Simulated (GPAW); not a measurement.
# A GW run on SrHfN2 (R-3m) in GPAW, with inputs changed

Aim: change inputs of a GW run on SrHfN2 (R-3m) and see what moves.

Method: LDA and many-body steps on it, plane waves, in GPAW 26.7.0.

**1. Starting point**

Symmetry: R-3m, No. 166, trigonal system. Conventional cell: a = 3.357 Å, b = 3.357 Å, c = 17.766 Å, α = 90.00°, β = 90.00°, γ = 120.00°. Nearest to Sr lie 6 N at 2.64 Å. Hf has 6 N at 2.26 Å nearest. Nearest to N lie 3 Hf at 2.26 Å and 3 Sr at 2.64 Å. Farther neighbours and most contacts between anions are not listed.

Coordinates:

```xyz
4
Lattice="1.6784 0.9690 5.9220 -1.6784 0.9690 5.9220 0.0000 -1.9380 5.9220" Properties=species:S:1:pos:R:3 pbc="T T T"
Sr    0.0000    0.0000    0.0000
Hf    0.0000    0.0000    8.8830
N     0.0000    0.0000    4.1330
N     0.0000    0.0000   13.6331
```

The cell and positions are those that the Materials Project relaxed with its own functionals (PBE, PBE+U or r2SCAN), kept fixed. Spin-orbit coupling is left out unless a step names it.

**2. Base**

This step: GPAW 26.7.0; G0W0 on LDA, plane waves, PAW.

Now the one-shot GW correction: screening in the RPA, then the self-energy of the levels asked for.

run.py

```python
import json
import numpy as np
from gpaw.mpi import world
from gpaw.response.g0w0 import G0W0

gw = G0W0('full.gpw',
    filename='gw',
    kpts=[0, 10],
    bands=(14, 18),
    ecut=39,
    nbands=31,
    integrate_gamma='WS',
    ppa=True)
gw.calculate()
res = {mode: {k: v for k, v in r.items() if k != 'sigma_eskwn'}
       for mode, r in gw.all_results.items()}

if world.rank == 0:
    with open('result.json', 'w') as f:
        json.dump(res, f, default=lambda x: x.tolist())
```

The run is started by

```console
mpirun -n 4 gpaw python run.py
```

Numbers of over 12 decimals in the logs are rounded to 6 here.

The program printed:

```text
Using integrator: PointIntegrator
FrequencyGridDescriptor(from 0.000+0.000j to 0.000+27.211j eV, 2 points)
Nonperiodic BCs:  [False False False]
Using integrator: PointIntegrator
FrequencyGridDescriptor(from 0.000+0.000j to 0.000+27.211j eV, 2 points)
Nonperiodic BCs:  [False False False]
  ___  _ _ _
 |   || | | |
 | | || | | |
 |__ ||_____|
 |___|

BZ k-points: Symmetries present (total): 12

  [... matrices ...]
64 k-points: 4 x 4 x 4 Monkhorst-Pack grid + [1/8,1/8,1/8]
13 k-points in the irreducible part of the Brillouin zone
       k-points in crystal coordinates                weights
   0:     0.00000000    0.00000000    0.00000000          1/64
   1:     0.25000000    0.00000000   -0.25000000          6/64
   2:     0.25000000    0.00000000    0.00000000          6/64
   3:     0.25000000    0.25000000   -0.25000000          6/64
   4:     0.25000000    0.25000000    0.00000000          6/64
   5:     0.25000000    0.25000000    0.25000000          2/64
   6:     0.50000000    0.00000000    0.00000000          3/64
   7:     0.50000000    0.25000000   -0.25000000          6/64
   8:     0.50000000    0.25000000    0.00000000         12/64
   9:     0.50000000    0.25000000    0.25000000          6/64
          ...
  12:     0.50000000    0.50000000    0.50000000          1/64

Distributing spins, k-points and bands (1 x 2 x 4) over 4 processes
Number of blocks: 1

Quasi particle states:
k-points (IBZ indices): [0, 10]
Band range: (14, 18)
  [... matrices ...]
Computational parameters:
Plane wave cut-off: 39 eV
Number of bands: 31
Coulomb cutoff: None
Broadening: 0.1 eV

fxc modes: GW
Kernel: RPA
Using Godby-Needs plasmon-pole approximation:
  Fitting energy: i*E0, E0 = 1.000 Hartree
Summing all q:

Calculating screened Coulomb potential
No Coulomb truncation
FrequencyGridDescriptor(from 0.000+0.000j to 0.000+27.211j eV, 2 points)
Removing empty qpoint cache files...

Calculating chi0 body with:
    Ground state adapter containing:
    Number of spins: 1
    Number of kpoints: 64
    Number of irreducible kpoints: 13
    Number of completely occupied states: 16
    Number of partially occupied states: 16
    Occupied states memory: 11.390625 M / cpu

    Linear response parametrization:
    q_c: [0.0, 0.0, 0.0]
    Number of frequency points: 2
    Planewave cutoff: 39.0
    Number of bands: 31
    Number of planewaves: 31
    Broadening (eta): 1e-06
    comm.size: 4
    kncomm.size: 4
    blockcomm.size: 1

    Memory estimate of potentially large arrays:
        chi0_wGG: 0.029327 M / cpu
Integrating chi0 body.

Symmetries of q_c:
    Direct symmetries (Uq -> q): 12
    Indirect symmetries (TUq -> q): 0
In total 12 allowed symmetries.

  [... matrices ...]
13 groups of equivalent kpoints. 79.6875% reduction.

Integral kind: response function
Integrating chi0 head and wings.

Symmetries of q_c:
    Direct symmetries (Uq -> q): 12
    Indirect symmetries (TUq -> q): 0
In total 12 allowed symmetries.

  [... matrices ...]
13 groups of equivalent kpoints. 79.6875% reduction.

Integral kind: response function wings

Calculating chi0 body with:
    Ground state adapter containing:
    Number of spins: 1
    Number of kpoints: 64
    Number of irreducible kpoints: 13
    Number of completely occupied states: 16
    Number of partially occupied states: 16
    Occupied states memory: 11.390625 M / cpu

    Linear response parametrization:
[... the further q-points ...]

Results:
f:      Occupation numbers
eps:     KS-eigenvalues [eV]
vxc:     KS vxc [eV]
exx:     Exact exchange [eV]
sigma:   Self-energies [eV]
dsigma:  Self-energy derivatives
Z:       Renormalization factors
qp:      QP-energies [eV]

k-point 0 (0): (0.000, 0.000, 0.000)                GW
band       f     eps     vxc     exx   sigma  dsigma       Z      qp
                                                                   GW
  14   1.000   8.434 -17.851 -20.676   4.003  -0.279   0.782   9.355
  15   1.000   8.434 -17.851 -20.676   4.003  -0.279   0.782   9.355
  16   0.000  10.706 -13.380  -7.851  -3.368  -0.207   0.828  12.496
  17   0.000  11.365 -16.379 -10.423  -3.449  -0.217   0.822  13.424

k-point 1 (10): (0.500, 0.500, 0.000)                GW
band       f     eps     vxc     exx   sigma  dsigma       Z      qp
                                                                   GW
  14   1.000   7.736 -17.738 -20.941   4.241  -0.282   0.780   8.546
  15   1.000   7.867 -17.643 -20.525   3.972  -0.280   0.781   8.718
  16   0.000   8.682 -12.997  -8.412  -2.710  -0.208   0.828  10.234
  17   0.000  13.236 -17.237 -10.758  -3.670  -0.245   0.804  15.493
```

The job ended after 32 s (4 MPI ranks of Arm Neoverse V2, shared host; peak memory 2.2 GiB).

Numbers from this step:

| Item | Value |
| --- | --- |
| G0W0 gap on the points computed | 0.8794 eV |
| least direct G0W0 gap on the computed points | 1.516 eV |
| Z at the valence top | 0.7817 |
| Z at the conduction bottom | 0.8281 |
| starting gap on the mesh | 0.2486 eV |
| k of the valence top | 0, 0, 0 |
| k of the conduction bottom | 0.5, 0.5, 0 |

The gap on the mesh goes from 0.25 eV to 0.88 eV, a correction of +0.63 eV.

**3. Fewer bands**

Changes to run.py since step 2:

```diff
@@ -9,4 +9,4 @@
     bands=(14, 18),
-    ecut=39,
-    nbands=31,
+    ecut=52,
+    nbands=26,
     integrate_gamma='WS',
```

The run is started by

```console
mpirun -n 4 gpaw python run.py
```

The program printed:

```text
Using integrator: PointIntegrator
FrequencyGridDescriptor(from 0.000+0.000j to 0.000+27.211j eV, 2 points)
Nonperiodic BCs:  [False False False]
Using integrator: PointIntegrator
FrequencyGridDescriptor(from 0.000+0.000j to 0.000+27.211j eV, 2 points)
Nonperiodic BCs:  [False False False]
  ___  _ _ _
 |   || | | |
 | | || | | |
 |__ ||_____|
 |___|

BZ k-points: Symmetries present (total): 12

  [... matrices ...]
64 k-points: 4 x 4 x 4 Monkhorst-Pack grid + [1/8,1/8,1/8]
13 k-points in the irreducible part of the Brillouin zone
       k-points in crystal coordinates                weights
   0:     0.00000000    0.00000000    0.00000000          1/64
   1:     0.25000000    0.00000000   -0.25000000          6/64
   2:     0.25000000    0.00000000    0.00000000          6/64
[...]
9:     0.50000000    0.25000000    0.25000000          6/64
          ...
  12:     0.50000000    0.50000000    0.50000000          1/64

Distributing spins, k-points and bands (1 x 2 x 4) over 4 processes
Number of blocks: 1

Quasi particle states:
k-points (IBZ indices): [0, 10]
Band range: (14, 18)
  [... matrices ...]
Computational parameters:
Plane wave cut-off: 52 eV
Number of bands: 26
Coulomb cutoff: None
Broadening: 0.1 eV

fxc modes: GW
Kernel: RPA
Using Godby-Needs plasmon-pole approximation:
  Fitting energy: i*E0, E0 = 1.000 Hartree
Summing all q:

Calculating screened Coulomb potential
No Coulomb truncation
FrequencyGridDescriptor(from 0.000+0.000j to 0.000+27.211j eV, 2 points)
Removing empty qpoint cache files...

Calculating chi0 body with:
    Ground state adapter containing:
    Number of spins: 1
    Number of kpoints: 64
    Number of irreducible kpoints: 13
    Number of completely occupied states: 16
    Number of partially occupied states: 16
[...]
Number of frequency points: 2
    Planewave cutoff: 52.0
    Number of bands: 26
    Number of planewaves: 43
    Broadening (eta): 1e-06
    comm.size: 4
    kncomm.size: 4
    blockcomm.size: 1

    Memory estimate of potentially large arrays:
        chi0_wGG: 0.056427 M / cpu
Integrating chi0 body.

Symmetries of q_c:
    Direct symmetries (Uq -> q): 12
    Indirect symmetries (TUq -> q): 0
In total 12 allowed symmetries.

  [... matrices ...]
13 groups of equivalent kpoints. 79.6875% reduction.

Integral kind: response function
Integrating chi0 head and wings.

Symmetries of q_c:
    Direct symmetries (Uq -> q): 12
    Indirect symmetries (TUq -> q): 0
In total 12 allowed symmetries.

  [... matrices ...]
13 groups of equivalent kpoints. 79.6875% reduction.

Integral kind: response function wings

Calculating chi0 body with:
    Ground state adapter containing:
    Number of spins: 1
    Number of kpoints: 64
    Number of irreducible kpoints: 13
    Number of completely occupied states: 16
    Number of partially occupied states: 16
    Occupied states memory: 11.390625 M / cpu

    Linear response parametrization:
[... the further q-points ...]

Results:
f:      Occupation numbers
eps:     KS-eigenvalues [eV]
vxc:     KS vxc [eV]
exx:     Exact exchange [eV]
sigma:   Self-energies [eV]
dsigma:  Self-energy derivatives
Z:       Renormalization factors
qp:      QP-energies [eV]

k-point 0 (0): (0.000, 0.000, 0.000)                GW
band       f     eps     vxc     exx   sigma  dsigma       Z      qp
                                                                   GW
  14   1.000   8.434 -17.851 -20.676   4.234  -0.295   0.772   9.522
  15   1.000   8.434 -17.851 -20.676   4.234  -0.295   0.772   9.522
  16   0.000  10.706 -13.380  -7.851  -2.965  -0.210   0.826  12.824
[...]
k-point 1 (10): (0.500, 0.500, 0.000)                GW
band       f     eps     vxc     exx   sigma  dsigma       Z      qp
                                                                   GW
[...]
16   0.000   8.682 -12.997  -8.412  -2.391  -0.213   0.825  10.491
  17   0.000  13.236 -17.237 -10.758  -3.306  -0.254   0.797  15.766
```

The job ended after 25 s (4 MPI ranks; peak memory 2.2 GiB).

This step gave:

- G0W0 gap on the points computed: 0.9686 eV
- least direct G0W0 gap on the computed points: 1.665 eV
- Z at the valence top: 0.7724
- Z at the conduction bottom: 0.8246
- starting gap on the mesh: 0.2486 eV
- k of the valence top: 0, 0, 0
- k of the conduction bottom: 0.5, 0.5, 0

**4. Bands and relbands together**

Changes to run.py since step 3:

```diff
@@ -10,5 +10,6 @@
     ecut=52,
-    nbands=26,
+    nbands=49,
     integrate_gamma='WS',
-    ppa=True)
+    ppa=True,
+    relbands=(-1, 1))
 gw.calculate()
```

The run is started by

```console
mpirun -n 4 gpaw python run.py
```

The program printed:

```text
Using integrator: PointIntegrator
FrequencyGridDescriptor(from 0.000+0.000j to 0.000+27.211j eV, 2 points)
Nonperiodic BCs:  [False False False]
Using integrator: PointIntegrator
FrequencyGridDescriptor(from 0.000+0.000j to 0.000+27.211j eV, 2 points)
Nonperiodic BCs:  [False False False]

--- the script ended with ---
ValueError: Use bands or relbands!
```

Run time: 12 s. Hardware: 4 MPI ranks; peak memory 0.64 GiB.

The run stopped with an error after 12 s.

The program's words: ValueError: Use bands or relbands!

The fault put into this input: bands and relbands together.

**5. Side by side**

Times are wall times on 4 MPI ranks of Arm Neoverse V2, shared host, good to a factor of about two.

| run | mesh | bands | screening cutoff (eV) | DFT gap (eV) | gap on the mesh (eV) | direct (eV) | time |
| --- | --- | --- | --- | --- | --- | --- | --- |
| base | 4×4×4 | 31 | 39 | 0.249 | 0.879 | 1.516 | 32 s |
| fewer bands | 4×4×4 | 26 | 52 | 0.249 | 0.969 | 1.665 | 25 s |

**6. Summary of results**

| Item | Value |
| --- | --- |
| base | 0.879 eV |
| fewer bands | 0.969 eV |
| known limits | not at the basis limit; no spin-orbit coupling |

What this shows: Fewer bands: +0.089 eV against base (keys changed: ecut_chi and nbands; the shift is their joint effect). Bands and cutoff are finite, so the gap is not at the basis limit. The miss can reach some tenths of an eV and take either sign; the mesh is an error of its own. These stock PAW sets were not made for GW; the filled d or f shell of Hf lies in the frozen core, which bears on start and correction. In the G0W0 runs levels were corrected at 2 k points alone, so a gap called «on the mesh» is the least over those, and an edge elsewhere would be missed. The many-body steps are scalar-relativistic: spin-orbit coupling is not in them.

[Paths, hosts, dates, memory and timing lines, banners, echoed tables and standing remarks are left out of the program output.]

[Logs are printed without paths, hosts, clocks, repeated set-up lines and the standing remarks that a program may print on its own settings, such as how far it seeks lower states.]

[Runs of the session that timed out or met a known fault of the program may be left out.]

[Hosts, paths, dates, database ids (printed as entryN), source tags and the programs' standing remarks are cut or masked in the printed files.]
